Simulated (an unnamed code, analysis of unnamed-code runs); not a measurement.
## AlBO3 (R-3c), Li_i hop between interstitial places: barriers by charge state

Aim: compare the barrier of one jump in AlBO3 (R-3c) across charge states. The case: Li_i hop between interstitial places, in a cell of 80 host atoms with 1 Li put in.

Main program and level: analysis of the unnamed code runs 0.2.0; migration barriers of one hop by charge state from climbing-image bands, PBEsol; no image-charge correction, which largely cancels along a path.

## 1. The structure

The cell holds 81 atoms: 16 Al, 16 B, 48 O and 1 Li. Its edges and angles: a = 10.516 Å, b = 10.516 Å, c = 10.516 Å, α = 50.4°, β = 50.4°, γ = 50.4°. It derives from AlBO3 (space group R-3c). Nearest the centre at fractional (0.378, 0.378, 0.128): O6 at 0.86 Å, Li81 at 1.40 Å, Al61 at 1.68 Å, Al2 at 1.78 Å, O40 at 1.96 Å, O5 at 1.96 Å, B23 at 2.24 Å, B43 at 2.24 Å.

As a file:

```xyz
81
Lattice="4.4753 2.5838 9.1583 -4.4753 2.5838 9.1583 0.0000 -5.1676 9.1583" Properties=species:S:1:pos:R:3 pbc="T T T"
Al    0.0000    0.0000    0.0000
Al    0.0000    0.0000    6.8687
B     0.0000    0.0000    3.4343
B     0.0000    0.0000   10.3030
O    -1.5468    0.0953    8.0135
O     0.8560    1.2919    8.0135
O    -0.6908    1.3872    5.7239
O     1.5468   -0.0953    5.7239
O    -0.8560   -1.2919    5.7239
O     0.6908   -1.3872    8.0135
Al    0.0000   -2.5838    4.5791
Al    0.0000   -2.5838   11.4478
B     0.0000   -2.5838    8.0135
B     0.0000   -2.5838   14.8822
O    -1.5468   -2.4885   12.5926
O     0.8560   -1.2919   12.5926
O    -0.6908   -1.1966   10.3030
O     1.5468   -2.6791   10.3030
O    -0.8560   -3.8757   10.3030
O     0.6908   -3.9711   12.5926
Al   -2.2377    1.2919    4.5791
Al   -2.2377    1.2919   11.4478
B    -2.2377    1.2919    8.0135
B    -2.2377    1.2919   14.8822
O    -3.7845    1.3872   12.5926
O    -1.3817    2.5838   12.5926
O    -2.9285    2.6791   10.3030
O    -0.6908    1.1966   10.3030
O    -3.0936    0.0000   10.3030
O    -1.5468   -0.0953   12.5926
Al   -2.2377   -1.2919    9.1583
Al   -2.2377   -1.2919   16.0270
B    -2.2377   -1.2919   12.5926
B    -2.2377   -1.2919   19.4613
O    -3.7845   -1.1966   17.1717
O    -1.3817    0.0000   17.1717
O    -2.9285    0.0953   14.8822
O    -0.6908   -1.3872   14.8822
O    -3.0936   -2.5838   14.8822
O    -1.5468   -2.6791   17.1717
Al    2.2377    1.2919    4.5791
Al    2.2377    1.2919   11.4478
B     2.2377    1.2919    8.0135
B     2.2377    1.2919   14.8822
O     0.6908    1.3872   12.5926
O     3.0936    2.5838   12.5926
O     1.5468    2.6791   10.3030
O     3.7845    1.1966   10.3030
O     1.3817    0.0000   10.3030
O     2.9285   -0.0953   12.5926
Al    2.2377   -1.2919    9.1583
Al    2.2377   -1.2919   16.0270
B     2.2377   -1.2919   12.5926
B     2.2377   -1.2919   19.4613
O     0.6908   -1.1966   17.1717
O     3.0936    0.0000   17.1717
O     1.5468    0.0953   14.8822
O     3.7845   -1.3872   14.8822
O     1.3817   -2.5838   14.8822
O     2.9285   -2.6791   17.1717
Al    0.0000    2.5838    9.1583
Al    0.0000    2.5838   16.0270
B     0.0000    2.5838   12.5926
B     0.0000    2.5838   19.4613
O    -1.5468    2.6791   17.1717
O     0.8560    3.8757   17.1717
O    -0.6908    3.9711   14.8822
O     1.5468    2.4885   14.8822
O    -0.8560    1.2919   14.8822
O     0.6908    1.1966   17.1717
Al    0.0000    0.0000   13.7374
Al    0.0000    0.0000   20.6061
B     0.0000    0.0000   17.1717
B     0.0000    0.0000   24.0404
O    -1.5468    0.0953   21.7509
O     0.8560    1.2919   21.7509
O    -0.6908    1.3872   19.4613
O     1.5468   -0.0953   19.4613
O    -0.8560   -1.2919   19.4613
O     0.6908   -1.3872   21.7509
Li    0.0000    0.0000    8.6379
```

The cell's shortest repeat is 9.0 Å.

## 2. The bands

Climbing-image bands with the unnamed code at one point at (¼, ¼, ¼), on 4 threads of Arm Neoverse V2, shared host:

```csv
charge,moment (μB),images,iterations,energies along the band (eV),time
+1,0,5,10,"0.00, 0.60, 1.21, 1.81, 1.19, 0.58, 0.00",9.4 min
0,1,5,17,"0.00, 1.08, 1.56, 2.09, 1.68, 0.80, 0.00",38 min
```

## 3. Barriers and rates

Arrhenius rates with an assumed prefactor of 1e13 per second. Table of hop rate by temperature:

```csv
temperature (K),charge +1 (1/s),"charge +0, moment 1 (1/s)"
200,2.4e-33,2.1e-40
300,3.9e-18,7.6e-23
400,1.6e-10,4.6e-14
600,0.00624,2.8e-5
800,39.5,0.678
1000,7533,292
```

## 4. Results

| Item | Value |
| --- | --- |
| barrier at charge plus 1 | 1.81 eV |
| barrier at charge 0, 1 μB | 2.09 eV |

What this shows: The barrier is lowest at charge +1 (1.81 eV) and highest at 0 (2.09 eV). No image-charge correction is applied. The order of the top as a saddle was not checked for all atoms, so a bent path could be lower. What this leaves open: one k-point off the zone centre stands for the whole zone; periodic copies of the defect are only 9.0 Å apart.

[Logs are printed without paths, hosts, clocks, repeated set-up lines and the standing remarks that a program may print on its own settings, such as how far it seeks lower states.]

[Hosts, paths, dates, database ids (printed as entryN), source tags and the programs' standing remarks are cut or masked in the printed files.]
